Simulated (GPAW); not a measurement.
# Cost against accuracy in the optics of IrO2

Settings are changed, step by step, from a base run on IrO2. The cell comes from an older database entry, whose edges can differ from later determinations, mostly by under a per cent.

Main program and level: GPAW 26.7.0; DFT, LDA, plane-wave PAW (GPAW data sets), scalar-relativistic, RPA, optical limit.

**1. The structure**

Symmetry: P4_2/mnm, No. 136, tetragonal system. The conventional cell has a = 4.505 Å, b = 4.505 Å, c = 3.159 Å, α = 90.00°, β = 90.00°, γ = 90.00°. Nearest to Ir lie 6 O at 1.96 to 2.00 Å. Nearest to O lie 3 Ir at 1.96 to 2.00 Å. Farther neighbours and most contacts between anions are not listed.

Structure file:

```xyz
6
Lattice="4.5051 0.0000 0.0000 0.0000 4.5051 0.0000 0.0000 0.0000 3.1586" Properties=species:S:1:pos:R:3 pbc="T T T"
Ir    2.2525    2.2525    1.5793
Ir    0.0000    0.0000    0.0000
O     3.6388    0.8663    1.5793
O     3.1189    3.1189    0.0000
O     0.8663    3.6388    1.5793
O     1.3862    1.3862    0.0000
```

**2. Bands for the response**

The response needs many more empty bands than the density does.

This step: DFT, LDA, plane-wave PAW (GPAW data sets), scalar-relativistic, bands at fixed density (GPAW 26.7.0).

Contents of nscf.py:

```python
from ase.dft.bandgap import bandgap
from gpaw import GPAW, FermiDirac

calc = GPAW('gs.gpw').fixed_density(kpts={'size': (8, 8, 10), 'gamma': True}, nbands=56, convergence={'bands': 50},
                                    occupations=FermiDirac(0.05), txt='nscf.txt')
print('gap (eV)', bandgap(calc, output=None)[0])
print('direct gap (eV)', bandgap(calc, direct=True, output=None)[0])
print('top band over the Fermi level (eV)', min(calc.get_eigenvalues(kpt=k)[49] for k in range(len(calc.get_ibz_k_points()))) - calc.get_fermi_level())
calc.write('full.gpw', mode='all')
```

Command:

```console
$ OMP_NUM_THREADS=1 python nscf.py
```

Numbers of over 12 decimals in the logs are rounded to 6 here.

The program printed:

```text
Diagonalizing LCAO Hamiltonian
Converting LCAO to pw mode
convergence criteria:
- Maximum integral of absolute [eigenst]ate change: 4e-08 eV^2 / valence electron
maximum number of iterations: 150

SCF iterations
|iter     |      energy | eigst |  dens |
|iter:   1||             | +2.52 |       |
|iter:   2||             | +1.42 |       |
|iter:   3||             | +0.25 |       |
[...]
|iter:  10||             | -6.31 |       |
|iter:  11||             | -7.07 |       |
|iter:  12||             | -7.68c|       |
SCF steps: 12
  __  _  _
 | _ |_)|_||  |
 |__||  | ||/\| - 26.7.0

Versions:
  Python: 3.12.14
  ASE:    3.29.0
  Numpy:  2.5.5
  Scipy:  1.18.1
  Libxc:  7.0.0

Input parameters:
  mode=PW(ecut=400.0),
  convergence={'bands': 50},
  gpts=array([21, 21, 15]),
  kpts=MonkhorstPack(size=(8, 8, 10), gamma=True),
  maxiter=150,
  nbands=56,
  occupations=Occupations(name='fermi-dirac', width=0.05, fixmagmom=False),
  parallel={},
  xc=XC(name='LDA')

--- standard output ---
gap (eV) 0.0
direct gap (eV) 0.0
top band over the Fermi level (eV) 22.150282
```

It took 4.6 min on 1 thread of AMD EPYC 7R43, shared host; peak memory 0.33 GiB.

This run has no spin polarisation, although Ir can carry a moment.

**3. Dielectric function, RPA**

Local fields let the induced charge screen the field inside the cell, which as a rule lowers ε, most along directions where the density is uneven.

This step: DFT, LDA, plane-wave PAW (GPAW data sets), scalar-relativistic, RPA, optical limit (GPAW 26.7.0).

Contents of df.py:

```python
from gpaw.response.df import DielectricFunction

df = DielectricFunction('full.gpw', frequencies={'type': 'nonlinear', 'domega0': 0.03, 'omega2': 8},
                        ecut=50,
                        eta=0.15,
                        nbands=50,
                        rate=0.05,
                        txt='df.txt')
for direction in ['x', 'z']:
    df.get_dielectric_function(xc='RPA', direction=direction, filename=f'df_{direction}.csv')
```

Command:

```console
$ OMP_NUM_THREADS=1 python df.py
```

The program printed:

```text
Using integrator: PointIntegrator
NonLinearFrequencyDescriptor(from 0.000 to 76.487 eV, 515 points)
Nonperiodic BCs:  [False False False]
Using integrator: PointIntegrator
NonLinearFrequencyDescriptor(from 0.000 to 76.487 eV, 515 points)
Nonperiodic BCs:  [False False False]
Using integrator: PointIntegrator

Calculating chi0 body with:
    Ground state adapter containing:
    Number of spins: 1
    Number of kpoints: 640
    Number of irreducible kpoints: 126
    Number of completely occupied states: 25
    Number of partially occupied states: 28

[...]
Integral kind: spectral function wings

Calculating drude chi0 with:
    Number of frequency points:515
    Plasma frequency decay rate: 0.05 eV

    Ground state adapter containing:
    Number of spins: 1
    Number of kpoints: 640
    Number of irreducible kpoints: 126
    Number of completely occupied states: 25
    Number of partially occupied states: 28

Symmetries of q_c:
    Direct symmetries (Uq -> q): 8
    Indirect symmetries (TUq -> q): 0
In total 8 allowed symmetries.

126 groups of equivalent kpoints. 80.3125% reduction.

Integral kind: intraband
Plasma frequency:
[[3.26+0.j 0.04-0.j 0.  +0.j]
 [0.04-0.j 3.26+0.j 0.  +0.j]
 [0.  +0.j 0.  +0.j 3.  -0.j]]
```

Run time: 62 s. Hardware: 1 thread; peak memory 0.29 GiB.

The Im ε has structure finer than the step of the table below, so its rows give means over 1 eV, whole bins alone (the curve runs from 0.305 to 22.0 eV). Peaks (eV: height): E ∥ x 3.3: 6.08, 6.9: 6.91; E ∥ z 6.3: 9.16, 7.1: 8.88, 17.3: 2.85.

Sum at mesh points, not converged in k. The Im ε by photon energy; means over each step:

```
photon energy (eV)  E ∥ x  E ∥ z
                 1   6.15   12.4
                 2   2.91   4.16
                 3   5.45   2.74
                 4   4.75   4.32
                 5   4.85   6.85
                 6   4.67   8.06
                 7   6.19   7.72
                 8   3.76   5.44
                 9   2.81   3.99
                10   2.04   2.85
                11   2.17   1.96
                12   2.27   1.74
                13   1.90   1.36
                14   1.96   1.42
                15   1.90   1.78
                16   1.99   2.39
                17   1.83   2.62
                18   1.83   2.12
                19   1.47   1.75
                20   1.28   1.37
                21   1.19   1.13
```

**4. ALDA kernel**

The adiabatic LDA kernel adds short-range exchange and correlation to the response; in crystals it binds no excitons.

This step: DFT, LDA, plane-wave PAW (GPAW data sets), scalar-relativistic, linear-response TDDFT with the ALDA kernel, optical limit (GPAW 26.7.0).

Edit df.py of step 3 so:

```diff
@@ -8,3 +8,3 @@
                         txt='df.txt')
-for direction in ['x', 'z']:
-    df.get_dielectric_function(xc='RPA', direction=direction, filename=f'df_{direction}.csv')
+for direction in ['x']:
+    df.get_dielectric_function(xc='ALDA', direction=direction, filename=f'df_{direction}.csv')
```

Command:

```console
$ OMP_NUM_THREADS=1 python df.py
```

The program printed:

```text
Using integrator: PointIntegrator
NonLinearFrequencyDescriptor(from 0.000 to 76.487 eV, 515 points)
Nonperiodic BCs:  [False False False]
Using integrator: PointIntegrator
NonLinearFrequencyDescriptor(from 0.000 to 76.487 eV, 515 points)
Nonperiodic BCs:  [False False False]
Using integrator: PointIntegrator

Calculating chi0 body with:
    Ground state adapter containing:
    Number of spins: 1
    Number of kpoints: 640
    Number of irreducible kpoints: 126
    Number of completely occupied states: 25
    Number of partially occupied states: 28

[...]
Integral kind: spectral function wings

Calculating drude chi0 with:
    Number of frequency points:515
    Plasma frequency decay rate: 0.05 eV

    Ground state adapter containing:
    Number of spins: 1
    Number of kpoints: 640
    Number of irreducible kpoints: 126
    Number of completely occupied states: 25
    Number of partially occupied states: 28

Symmetries of q_c:
    Direct symmetries (Uq -> q): 8
    Indirect symmetries (TUq -> q): 0
In total 8 allowed symmetries.

126 groups of equivalent kpoints. 80.3125% reduction.

Integral kind: intraband
Plasma frequency:
[[3.26+0.j 0.04+0.j 0.  +0.j]
 [0.04+0.j 3.26+0.j 0.  +0.j]
 [0.  +0.j 0.  +0.j 3.  -0.j]]
```

Run time: 68 s. Hardware: 1 thread; peak memory 0.71 GiB.

The runs together. Table of Im ε by photon energy; read off at these points:

```
photon energy (eV)  base run  ALDA kernel
              0.50      13.8         13.8
              1.00      5.08         5.08
              1.50      3.43         3.44
              2.00      2.59         2.60
              2.50      3.59         3.60
              3.00      5.68         5.66
              3.34      6.07         6.05
              3.50      5.60         5.59
              4.00      4.82         4.82
              4.50      4.89         4.91
              4.89      5.15         5.19
              5.00      5.05         5.08
              5.50      4.92         4.94
              6.00      4.60         4.61
              6.50      4.93         4.93
              6.87      6.89         6.86
              7.00      6.59         6.56
              7.50      6.07         6.02
              8.00      3.36         3.33
              8.50      2.84         2.85
              9.00      3.00         3.04
              9.50      2.14         2.20
             10.00      2.13         2.20
             10.50      1.93         2.03
             11.00      2.13         2.26
             11.50      2.37         2.47
             12.00      2.39         2.46
             12.50      2.02         2.06
             13.00      1.83         1.89
             13.50      1.95         2.04
             14.00      1.90         1.99
             14.50      1.98         2.06
             15.00      1.87         1.92
             15.50      2.04         2.13
             16.00      1.92         2.02
             16.50      1.88         1.97
             17.00      1.86         1.96
             17.50      1.92         2.03
             18.00      1.87         1.95
             18.50      1.71         1.79
             19.00      1.46         1.52
             19.50      1.26         1.35
             20.00      1.25         1.45
             20.50      1.31         1.31
             21.00      1.17         1.19
             21.50      1.13         1.18
             22.00      1.19         1.20
```

The most distinct maxima of the Im ε (base run) lie at 3.34 and 6.87 eV, the highest at 6.87 eV. 

**5. Fewer bands**

Against step 3, at the same geometry, the band count changes.

How many empty bands does the window need?

This step: DFT, LDA, plane-wave PAW (GPAW data sets), scalar-relativistic, RPA, optical limit (GPAW 26.7.0).

Contents of df.py:

```python
from gpaw.response.df import DielectricFunction

df = DielectricFunction('full.gpw', frequencies={'type': 'nonlinear', 'domega0': 0.03, 'omega2': 8},
                        ecut=50,
                        eta=0.15,
                        nbands=34,
                        rate=0.05,
                        txt='df.txt')
for direction in ['x']:
    df.get_dielectric_function(xc='RPA', direction=direction, filename=f'df_{direction}.csv')
```

Command:

```console
$ OMP_NUM_THREADS=1 python df.py
```

The program printed:

```text
Using integrator: PointIntegrator
NonLinearFrequencyDescriptor(from 0.000 to 61.537 eV, 491 points)
Nonperiodic BCs:  [False False False]
Using integrator: PointIntegrator
NonLinearFrequencyDescriptor(from 0.000 to 61.537 eV, 491 points)
Nonperiodic BCs:  [False False False]
Using integrator: PointIntegrator

Calculating chi0 body with:
    Ground state adapter containing:
    Number of spins: 1
    Number of kpoints: 640
    Number of irreducible kpoints: 126
    Number of completely occupied states: 25
    Number of partially occupied states: 28

[...]
Integral kind: spectral function wings

Calculating drude chi0 with:
    Number of frequency points:491
    Plasma frequency decay rate: 0.05 eV

    Ground state adapter containing:
    Number of spins: 1
    Number of kpoints: 640
    Number of irreducible kpoints: 126
    Number of completely occupied states: 25
    Number of partially occupied states: 28

Symmetries of q_c:
    Direct symmetries (Uq -> q): 8
    Indirect symmetries (TUq -> q): 0
In total 8 allowed symmetries.

126 groups of equivalent kpoints. 80.3125% reduction.

Integral kind: intraband
Plasma frequency:
[[3.26+0.j 0.04+0.j 0.  +0.j]
 [0.04+0.j 3.26+0.j 0.  +0.j]
 [0.  +0.j 0.  +0.j 3.  -0.j]]
```

Wall time 37 s (1 thread); peak memory 0.28 GiB.

The runs together. Table of Im ε by photon energy; read off at these points:

```
photon energy (eV)  base run  fewer bands
              0.50      13.8         13.8
              1.00      5.08         5.08
              1.50      3.43         3.44
              2.00      2.59         2.61
              2.50      3.59         3.59
              3.00      5.68         5.67
              3.34      6.07         6.02
              3.50      5.60         5.56
              4.00      4.82         4.80
              4.50      4.89         4.88
              4.89      5.15         5.18
              5.00      5.05         5.08
              5.50      4.92         4.97
              6.00      4.60         4.62
              6.50      4.93         4.86
              6.87      6.89         6.76
              7.00      6.59         6.49
              7.50      6.07         6.00
              8.00      3.36            -
              8.50      2.84            -
              9.00      3.00            -
              9.50      2.14            -
             10.00      2.13            -
             10.50      1.93            -
             11.00      2.13            -
             11.50      2.37            -
             12.00      2.39            -
             12.50      2.02            -
             13.00      1.83            -
             13.50      1.95            -
             14.00      1.90            -
             14.50      1.98            -
             15.00      1.87            -
             15.50      2.04            -
             16.00      1.92            -
             16.50      1.88            -
             17.00      1.86            -
             17.50      1.92            -
             18.00      1.87            -
             18.50      1.71            -
             19.00      1.46            -
             19.50      1.26            -
             20.00      1.25            -
             20.50      1.31            -
             21.00      1.17            -
             21.50      1.13            -
             22.00      1.19            -
```

**6. Carrier damping, 0.4 eV**

The carriers' scattering rate is a typed number in the Drude term.

Edit df.py of step 5 so:

```diff
@@ -5,4 +5,4 @@
                         eta=0.15,
-                        nbands=34,
-                        rate=0.05,
+                        nbands=50,
+                        rate=0.4,
                         txt='df.txt')
```

Command:

```console
$ OMP_NUM_THREADS=1 python df.py
```

The program printed:

```text
Using integrator: PointIntegrator
NonLinearFrequencyDescriptor(from 0.000 to 76.487 eV, 515 points)
Nonperiodic BCs:  [False False False]
Using integrator: PointIntegrator
NonLinearFrequencyDescriptor(from 0.000 to 76.487 eV, 515 points)
Nonperiodic BCs:  [False False False]
Using integrator: PointIntegrator

Calculating chi0 body with:
    Ground state adapter containing:
    Number of spins: 1
    Number of kpoints: 640
    Number of irreducible kpoints: 126
    Number of completely occupied states: 25
    Number of partially occupied states: 28

[...]
Integral kind: spectral function wings

Calculating drude chi0 with:
    Number of frequency points:515
    Plasma frequency decay rate: 0.4 eV

    Ground state adapter containing:
    Number of spins: 1
    Number of kpoints: 640
    Number of irreducible kpoints: 126
    Number of completely occupied states: 25
    Number of partially occupied states: 28

Symmetries of q_c:
    Direct symmetries (Uq -> q): 8
    Indirect symmetries (TUq -> q): 0
In total 8 allowed symmetries.

126 groups of equivalent kpoints. 80.3125% reduction.

Integral kind: intraband
Plasma frequency:
[[3.26+0.j 0.04+0.j 0.  +0.j]
 [0.04+0.j 3.26+0.j 0.  +0.j]
 [0.  +0.j 0.  +0.j 3.  -0.j]]
```

Run time: 72 s. Hardware: 1 thread; peak memory 0.29 GiB.

The runs together. The Im ε by photon energy; read off at these points:

```
photon energy (eV)  base run  carrier damping, 0.4 eV
              0.50      13.8                        -
              1.00      5.08                        -
              1.50      3.43                     5.32
              2.00      2.59                     3.45
              2.50      3.59                     4.04
              3.00      5.68                     5.95
              3.34      6.07                     6.26
              3.50      5.60                     5.77
              4.00      4.82                     4.93
              4.50      4.89                     4.97
              4.89      5.15                     5.22
              5.00      5.05                     5.11
              5.50      4.92                     4.96
              6.00      4.60                     4.63
              6.50      4.93                     4.96
              6.87      6.89                     6.91
              7.00      6.59                     6.62
              7.50      6.07                     6.09
              8.00      3.36                     3.38
              8.50      2.84                     2.85
              9.00      3.00                     3.01
              9.50      2.14                     2.15
             10.00      2.13                     2.14
             10.50      1.93                     1.94
             11.00      2.13                     2.14
             11.50      2.37                     2.37
             12.00      2.39                     2.40
             12.50      2.02                     2.02
             13.00      1.83                     1.83
             13.50      1.95                     1.96
             14.00      1.90                     1.90
             14.50      1.98                     1.98
             15.00      1.87                     1.88
             15.50      2.04                     2.04
             16.00      1.92                     1.93
             16.50      1.88                     1.89
             17.00      1.86                     1.86
             17.50      1.92                     1.92
             18.00      1.87                     1.87
             18.50      1.71                     1.71
             19.00      1.46                     1.47
             19.50      1.26                     1.26
             20.00      1.25                     1.26
             20.50      1.31                     1.31
             21.00      1.17                     1.17
             21.50      1.13                     1.13
             22.00      1.19                     1.19
```

The most distinct maxima of the Im ε (base run) lie at 3.34 and 6.87 eV, the highest at 6.87 eV. 

**7. Results**

The carriers' damping of 0.05 eV is typed, not computed; it shapes the response at the lowest energies. The run has no spin polarisation; magnetic order or correlation, untested here, could change the spectrum. Spin-orbit coupling is left out although heavy atoms are present. The curves end at 22 eV, about where the summed bands run out. In this version of GPAW the matrix elements of the optical limit are incomplete, which can lower ε − 1 by up to a tenth where first-row anions or d states rule, and shift it by more in d metals. GPAW's carrier term has the form −ωp²/(ω + i·rate)², which damps like twice the rate and fails at low energy, so the curves leave the lowest energies out. In the base run the sum runs over mesh points 0.20 Å⁻¹ apart with no interpolation, so peaks are partly noise of the mesh, and the Drude plasma energy, a sum over the Fermi surface, isn't converged.

[Machine, clock and banner lines and Python warnings are left out of the logs.]

[Logs are printed without paths, hosts, clocks, repeated set-up lines and the standing remarks that a program may print on its own settings, such as how far it seeks lower states.]

[Hosts, paths, dates, database ids (printed as entryN), source tags and the programs' standing remarks are cut or masked in the printed files.]
